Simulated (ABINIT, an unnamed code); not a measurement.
# Aluminum (Fm-3m): electron-phonon coupling, part 3 of 6

How strong is the electron-phonon coupling in Aluminum (Fm-3m)?

ABINIT 10.8.3; DFT PBE, scalar-relativistic, plane waves, PseudoDojo norm-conserving pseudopotentials.

So far. Step 3 (Relaxing the cell and atoms): The volume changes by -0.8 % in this run and stands -0.8 % from the first cell. The relaxed cell has a = 4.039 Å (conventional setting).

## (7) Interpolated phonon bands

anaddb transforms the dynamical matrices to force constants and back along the path; points of the mesh come back as solved, but for the sum rule and, in polar crystals, the LO-TO term at Γ; the rest is interpolation.

The input, anaddb.abi:

```
ddb_filepath "all_DDB"
output_file "anaddb.abo"
outdata_prefix "anaddb"
ifcflag 1
ngqpt 6 6 6
nqshft 1
q1shft 0.0 0.0 0.0
asr 1
chneut 0
dipdip 0
dipquad 0
quadquad 0
enunit 0
eivec 0
nph1l 62
qph1l 
    0.0 0.0 0.0 1.0
    0.05 0.0 0.05 1.0
    0.1 0.0 0.1 1.0
    0.15 0.0 0.15 1.0
    0.2 0.0 0.2 1.0
    0.25 0.0 0.25 1.0
    0.3 0.0 0.3 1.0
    0.35 0.0 0.35 1.0
    0.4 0.0 0.4 1.0
    0.45 0.0 0.45 1.0
    0.5 0.0 0.5 1.0
    0.5125 0.025 0.5125 1.0
    0.525 0.05 0.525 1.0
    0.5375 0.075 0.5375 1.0
    0.55 0.1 0.55 1.0
    0.5625 0.125 0.5625 1.0
    0.575 0.15 0.575 1.0
    0.5875 0.175 0.5875 1.0
    0.6 0.2 0.6 1.0
    0.6125 0.225 0.6125 1.0
    0.625 0.25 0.625 1.0
    0.375 0.375 0.75 1.0
    0.3375 0.3375 0.675 1.0
    0.3 0.3 0.6 1.0
    0.2625 0.2625 0.525 1.0
    0.225 0.225 0.45 1.0
    0.1875 0.1875 0.375 1.0
    0.15 0.15 0.3 1.0
    0.1125 0.1125 0.225 1.0
    0.075 0.075 0.15 1.0
    0.0375 0.0375 0.075 1.0
    0.0 0.0 0.0 1.0
    0.05 0.05 0.05 1.0
    0.1 0.1 0.1 1.0
    0.15 0.15 0.15 1.0
    0.2 0.2 0.2 1.0
    0.25 0.25 0.25 1.0
    0.3 0.3 0.3 1.0
    0.35 0.35 0.35 1.0
    0.4 0.4 0.4 1.0
    0.45 0.45 0.45 1.0
    0.5 0.5 0.5 1.0
    0.5 0.475 0.525 1.0
    0.5 0.45 0.55 1.0
    0.5 0.425 0.575 1.0
    0.5 0.4 0.6 1.0
    0.5 0.375 0.625 1.0
    0.5 0.35 0.65 1.0
    0.5 0.325 0.675 1.0
    0.5 0.3 0.7 1.0
    0.5 0.275 0.725 1.0
    0.5 0.25 0.75 1.0
    0.5 0.225 0.725 1.0
    0.5 0.2 0.7 1.0
    0.5 0.175 0.675 1.0
    0.5 0.15 0.65 1.0
    0.5 0.125 0.625 1.0
    0.5 0.1 0.6 1.0
    0.5 0.075 0.575 1.0
    0.5 0.05 0.55 1.0
    0.5 0.025 0.525 1.0
    0.5 0.0 0.5 1.0
```

The input, mrgddb.in:

```
all_DDB
merged
16
dfpt_gammao_DDB
dfpt_qo_DS1_DDB
dfpt_qo_DS2_DDB
dfpt_qo_DS3_DDB
dfpt_qo_DS4_DDB
dfpt_qo_DS5_DDB
dfpt_qo_DS6_DDB
dfpt_qo_DS7_DDB
dfpt_qo_DS8_DDB
dfpt_qo_DS9_DDB
dfpt_qo_DS10_DDB
dfpt_qo_DS11_DDB
dfpt_qo_DS12_DDB
dfpt_qo_DS13_DDB
dfpt_qo_DS14_DDB
dfpt_qo_DS15_DDB
```

Run with:

```sh
$ mrgddb < mrgddb.in > mrgddb.log
$ OMP_NUM_THREADS=1 anaddb anaddb.abi > anaddb.log
```

Numbers of over 12 decimals in the logs are rounded to 6 here.

anaddb.abo, the main output file:

```text
[banners, grids, parts of the stress and lines that vanish by symmetry left out]
-outvars_anaddb: echo values of input variables ----------------------

 Flags :
[...]
Phonon wavevector (reduced coordinates) :  0.00000  0.00000  0.00000
 Phonon energies in Hartree :
[...]
Phonon frequencies in cm-1    :
-  0.000000E+00  0.000000E+00  0.000000E+00
[...]
Phonon wavevector (reduced coordinates) :  0.05000  0.00000  0.05000
 Phonon energies in Hartree :
[...]
Phonon frequencies in cm-1    :
-  3.086352E+01  3.086352E+01  5.706820E+01
[...]
Phonon wavevector (reduced coordinates) :  0.10000  0.00000  0.10000
 Phonon energies in Hartree :
[...]
Phonon frequencies in cm-1    :
-  5.915098E+01  5.915098E+01  1.105656E+02
[...]
Phonon wavevector (reduced coordinates) :  0.15000  0.00000  0.15000
 Phonon energies in Hartree :
[...]
Phonon frequencies in cm-1    :
-  8.609425E+01  8.609425E+01  1.575178E+02
[...]
Phonon wavevector (reduced coordinates) :  0.20000  0.00000  0.20000
 Phonon energies in Hartree :
[...]
Phonon frequencies in cm-1    :
-  1.123635E+02  1.123635E+02  1.952949E+02
  Phonon wavevector (reduced coordinates) :  0.25000  0.00000  0.25000
 Phonon energies in Hartree :
[...]
Phonon frequencies in cm-1    :
-  1.348385E+02  1.348385E+02  2.234749E+02
  Phonon wavevector (reduced coordinates) :  0.30000  0.00000  0.30000
 Phonon energies in Hartree :
[...]
Phonon frequencies in cm-1    :
-  1.518766E+02  1.518766E+02  2.469179E+02
  Phonon wavevector (reduced coordinates) :  0.35000  0.00000  0.35000
 Phonon energies in Hartree :
[...]
Phonon frequencies in cm-1    :
-  1.663967E+02  1.663967E+02  2.725818E+02
  Phonon wavevector (reduced coordinates) :  0.40000  0.00000  0.40000
 Phonon energies in Hartree :
[...]
Phonon frequencies in cm-1    :
-  1.805825E+02  1.805825E+02  3.006053E+02
  Phonon wavevector (reduced coordinates) :  0.45000  0.00000  0.45000
 Phonon energies in Hartree :
[...]
Phonon frequencies in cm-1    :
-  1.918137E+02  1.918137E+02  3.230526E+02
  Phonon wavevector (reduced coordinates) :  0.50000  0.00000  0.50000
 Phonon energies in Hartree :
[...]
Phonon frequencies in cm-1    :
-  1.960901E+02  1.960901E+02  3.315921E+02
  Phonon wavevector (reduced coordinates) :  0.51250  0.02500  0.51250
 Phonon energies in Hartree :
[...]
Phonon frequencies in cm-1    :
-  1.960745E+02  1.970860E+02  3.309174E+02
  Phonon wavevector (reduced coordinates) :  0.52500  0.05000  0.52500
 Phonon energies in Hartree :
[...]
Phonon frequencies in cm-1    :
-  1.960123E+02  1.999975E+02  3.289458E+02
  Phonon wavevector (reduced coordinates) :  0.53750  0.07500  0.53750
 Phonon energies in Hartree :
[...]
Phonon frequencies in cm-1    :
-  1.958614E+02  2.046117E+02  3.258276E+02
[...]
Phonon wavevector (reduced coordinates) :  0.50000  0.17500  0.67500
 Phonon energies in Hartree :
[...]
Phonon frequencies in cm-1    :
-  2.138659E+02  2.383494E+02  2.840318E+02
  Phonon wavevector (reduced coordinates) :  0.50000  0.15000  0.65000
 Phonon energies in Hartree :
[...]
Phonon frequencies in cm-1    :
-  2.114790E+02  2.296262E+02  2.930599E+02
  Phonon wavevector (reduced coordinates) :  0.50000  0.12500  0.62500
 Phonon energies in Hartree :
[...]
Phonon frequencies in cm-1    :
-  2.086276E+02  2.209711E+02  3.025645E+02
  Phonon wavevector (reduced coordinates) :  0.50000  0.10000  0.60000
 Phonon energies in Hartree :
[...]
Phonon frequencies in cm-1    :
-  2.054161E+02  2.129186E+02  3.118114E+02
  Phonon wavevector (reduced coordinates) :  0.50000  0.07500  0.57500
 Phonon energies in Hartree :
[...]
Phonon frequencies in cm-1    :
-  2.020775E+02  2.059872E+02  3.199579E+02
  Phonon wavevector (reduced coordinates) :  0.50000  0.05000  0.55000
 Phonon energies in Hartree :
[...]
Phonon frequencies in cm-1    :
-  1.990425E+02  2.006377E+02  3.262705E+02
  Phonon wavevector (reduced coordinates) :  0.50000  0.02500  0.52500
 Phonon energies in Hartree :
[...]
Phonon frequencies in cm-1    :
-  1.968790E+02  1.972509E+02  3.302406E+02
  Phonon wavevector (reduced coordinates) :  0.50000  0.00000  0.50000
 Phonon energies in Hartree :
[...]
Phonon frequencies in cm-1    :
-  1.960901E+02  1.960901E+02  3.315921E+02
-
```

Read from the output:

```yaml
lowest_frequency_on_the_path: 0 cm⁻¹
```

Anaddb. Phonon branches along the path, in cm⁻¹:

```csv
point,branch 1,branch 2,branch 3
Γ,0,0,0
halfway,135,135,224
X,196,196,332
halfway,195,218,317
U,188,258,292
jump to K,188,258,292
halfway,130,161,239
Γ,0,0,0
halfway,108,108,226
L,140,140,312
halfway,167,223,303
W,217,262,262
halfway,209,221,303
X,196,196,332
```

The phonon branches as a text plot (rows in cm⁻¹):

```
    325 |           ***                                        **
    311 |              **                       ******        *
    297 |         **     **                    *      **     *
    283 |                  ****               *         *   *
    269 |        *             *                         * *
    256 |                ** *                *          ****
    242 |       *               *                      *    *
    228 |      *        *    **             *         *      *
    214 |              *                                 ******
    200 |    **      ***       * *                   *        ***
    187 |         ***   ****               *            *
    173 |        *          *                       * **
    159 |   *                ** * **               * *
    145 |       *              *          *    ******
    131 |      *                **            *
    117 |  * **                     *        *
    104 |                        ***     *  *
     90 |   *                     **       *
     76 |                                 *
     62 | **                        **
     48 |                               **
     35 | *                          *
     21 |                               *
      7 |*                            **
         Γ           X  U|K            Γ         L        W     X
```

All branches are real along the path.

## (8) Sums over the zone

Sums over the zone need many more wavevectors than were solved, so the interpolation is sampled on a dense mesh.

The input, anaddb.abi:

```
ddb_filepath "all_DDB"
output_file "anaddb.abo"
outdata_prefix "anaddb"
ifcflag 1
ngqpt 6 6 6
nqshft 1
q1shft 0.0 0.0 0.0
asr 1
chneut 0
dipdip 0
dipquad 0
quadquad 0
prtdos 2
ng2qpt 19 19 19
dosdeltae 4.5563e-06
ntemper 11
temperinc 100.0
tempermin 0.0
```

Run with:

```sh
$ OMP_NUM_THREADS=1 anaddb anaddb.abi > anaddb.log
```

anaddb.abo, the main output file:

```text
-outvars_anaddb: echo values of input variables ----------------------

 Flags :
     ifcflag         1
 Miscellaneous information :
         asr         1
      chneut         0
 Interatomic Force Constants Inputs :
      dipdip         0
     dipquad         0
    quadquad         0
      ifcana         0
      ifcout         0
 Description of grid 1 :
        brav         1
       ngqpt         6         6         6
      nqshft         1
      q1shft
                     0.00000000E+00  0.00000000E+00  0.00000000E+00
 Phonon DOS information :
   dosdeltae  4.55630000E-06
    dossmear  4.55633525E-06
 Description of grid 2 (Fourier interp. or BZ sampling):
      ng2qpt        19        19        19
      ngrids         4
      q2shft         0.00000000E+00  0.00000000E+00  0.00000000E+00

================================================================================

 read the DDB information and perform some checks

  ==== Info on the Cryst% object ====
 Real(R)+Recip(G) space primitive vectors, cartesian coordinates (Bohr,Bohr^-1):
 R(1)=  0.0000000  3.8160460  3.8160460  G(1)= -0.1310257  0.1310257  0.1310257
 R(2)=  3.8160460  0.0000000  3.8160460  G(2)=  0.1310257 -0.1310257  0.1310257
 R(3)=  3.8160460  3.8160460  0.0000000  G(3)=  0.1310257  0.1310257 -0.1310257
 Unit cell volume ucvol=  1.1114011E+02 bohr^3
 Angles (23,13,12)=  6.00000000E+01  6.00000000E+01  6.00000000E+01 degrees
 Time-reversal symmetry is present
 Reduced atomic positions [iatom, xred, symbol]:
    1)    0.0000000  0.0000000  0.0000000  Al

 DDB file with 16 blocks has been read.

================================================================================

 Calculation of the interatomic forces

       Homogeneous q point set in the B.Z.
 Grid q points  :      216
 greater than 80, so only write 20 of them
  1)   0.00000000E+00  0.00000000E+00  0.00000000E+00
  2)   1.66666667E-01  0.00000000E+00  0.00000000E+00
  3)   3.33333333E-01  0.00000000E+00  0.00000000E+00
  4)   5.00000000E-01  0.00000000E+00  0.00000000E+00
  5)  -3.33333333E-01  0.00000000E+00  0.00000000E+00
  6)  -1.66666667E-01  0.00000000E+00  0.00000000E+00
  7)   0.00000000E+00  1.66666667E-01  0.00000000E+00
  8)   1.66666667E-01  1.66666667E-01  0.00000000E+00
  9)   3.33333333E-01  1.66666667E-01  0.00000000E+00
 10)   5.00000000E-01  1.66666667E-01  0.00000000E+00
 11)  -3.33333333E-01  1.66666667E-01  0.00000000E+00
 12)  -1.66666667E-01  1.66666667E-01  0.00000000E+00
 13)   0.00000000E+00  3.33333333E-01  0.00000000E+00
 14)   1.66666667E-01  3.33333333E-01  0.00000000E+00
 15)   3.33333333E-01  3.33333333E-01  0.00000000E+00
 16)   5.00000000E-01  3.33333333E-01  0.00000000E+00
 17)  -3.33333333E-01  3.33333333E-01  0.00000000E+00
 18)  -1.66666667E-01  3.33333333E-01  0.00000000E+00
 19)   0.00000000E+00  5.00000000E-01  0.00000000E+00
 20)   1.66666667E-01  5.00000000E-01  0.00000000E+00

 The interatomic forces have been obtained

================================================================================

 Calculation of phonon density of states

 Average speed of sound partial sums:     0.2002003161E-02 (at units)
-                                   =           4.3798 [km/s]

 Debye frequency from partial sums:     0.1623023545E-02 (Ha)
-                                 =     0.1067898192E+02 (THz)
-Debye temperature from partial sums:     0.5125103000E+03 (K)

 Average speed of sound:     0.2220440784E-02 (at units)
-                      =           4.8576 [km/s]

 Debye frequency from DOS:     0.1800110880E-02 (Ha)
-                        =     0.1184416061E+02 (THz)
-Debye temperature from DOS:     0.5684300577E+03 (K)

-
```

Numbers from this step:

```
share of modes beyond 3i cm⁻¹ on the dense interpolated mesh : 0
zero-point energy per atom                                   : 38.9 meV
heat capacity at 300 K                                       : 22.82 J/(mol atoms K)
vibrational entropy at 300 K                                 : 27.27 J/(mol atoms K)
```

Tetrahedra. Phonon density of states against wavenumber; read off at these points:

```csv
wavenumber (cm⁻¹),phonon density of states (1/cm⁻¹/cell)
0.0,0
10.0,1.0e-5
20.0,4.0e-5
30.0,2.3e-4
40.0,3.4e-4
50.0,6.6e-4
60.0,0.001
70.0,0.00146
80.0,0.00204
90.0,0.00273
100.0,0.00355
110.0,0.00455
120.0,0.00582
130.0,0.00773
140.0,0.0126
150.0,0.0186
160.0,0.0190
170.0,0.0194
180.0,0.0200
190.0,0.0201
196.0,0.0209
200.0,0.0165
210.0,0.0120
220.0,0.00971
230.0,0.0102
240.0,0.0105
250.0,0.0109
260.0,0.0106
270.0,0.00607
280.0,0.0104
290.0,0.0266
296.0,0.0391
300.0,0.0236
310.0,0.00691
320.0,0.00135
330.0,2.0e-5
340.0,0
```

Harmonic thermodynamic functions per atom, summed over the density of states scaled to three modes an atom; melting is ignored. Thermodynamic functions:

```csv
T (K),F_vib (meV/atom),S (J/mol-atom/K),C_V (J/mol-atom/K)
0,38.9,0,0
50,38.75,1.191,3.662
100,36.84,6.634,12.67
200,23.62,18.43,20.53
300,-0.29,27.27,22.82
400,-32.17,33.97,23.71
500,-70.23,39.31,24.14
600,-113.3,43.73,24.38
700,-160.7,47.51,24.53
800,-211.6,50.79,24.63
900,-265.8,53.69,24.69
1000,-322.8,56.3,24.74
```

At 300 K the heat capacity has reached 91 % of the Dulong-Petit value.

## (9) Levels on a dense mesh

The coupling is a sum over pairs of states at the Fermi level and needs a much denser mesh than the density does.

The input, nscf.abi:

```
# bands on a dense mesh
iscf -2
getden_filepath "gso_DEN"
tolwfr 1.0d-16
nbdbuf 2
prtwf 1

# basis, mesh and filling
ecut 16.0
ngkpt 24 24 24
nshiftk 1
shiftk 0.0 0.0 0.0
istwfk *1
occopt 7
tsmear 0.01
nband 6
nstep 100
diemac 1000000.0
prtebands 0
prtgsr 0

# cell and atoms
acell 5.396704028 5.396704028 5.396704028
rprim 
    0.0 0.7071067812 0.7071067812
    0.7071067812 0.0 0.7071067812
    0.7071067812 0.7071067812 0.0
ntypat 1
znucl 13
natom 1
typat 1
xred 
    0.0 0.0 0.0
pp_dirpath "./pseudo"
pseudos "Al.upf"
```

Run with:

```sh
$ OMP_NUM_THREADS=1 mpirun -n 4 abinit nscf.abi > nscf.log
```

nscf.abo, the main output file:

```text
[banners, grids, parts of the stress and lines that vanish by symmetry left out]
- input  file    -> nscf.abi
- output file    -> nscf.abo
- root for input  files -> nscfi
[...]
Symmetries : space group Fm -3 m (#225); Bravais cF (face-center cubic)
[...]
mpw =         348          nfft =        8000          nkpt =         413
[...]
== DATASET  1 ==================================================================
[...]
cutoff_energies: {ecut:  16.0, pawecutdg:  -1.0, }
[...]
-outvars: echo values of variables after computation
            acell      5.3967040280E+00  5.3967040280E+00  5.3967040280E+00 Bohr
================================================================================
```

(Part 3 of 6 ends here.)

[Host names and launcher messages were left out of these logs when they were recorded.]

[Logs are printed without paths, hosts, clocks, repeated set-up lines and the standing remarks that a program may print on its own settings, such as how far it seeks lower states.]

[Hosts, paths, dates, database ids (printed as entryN), source tags and the programs' standing remarks are cut or masked in the printed files.]
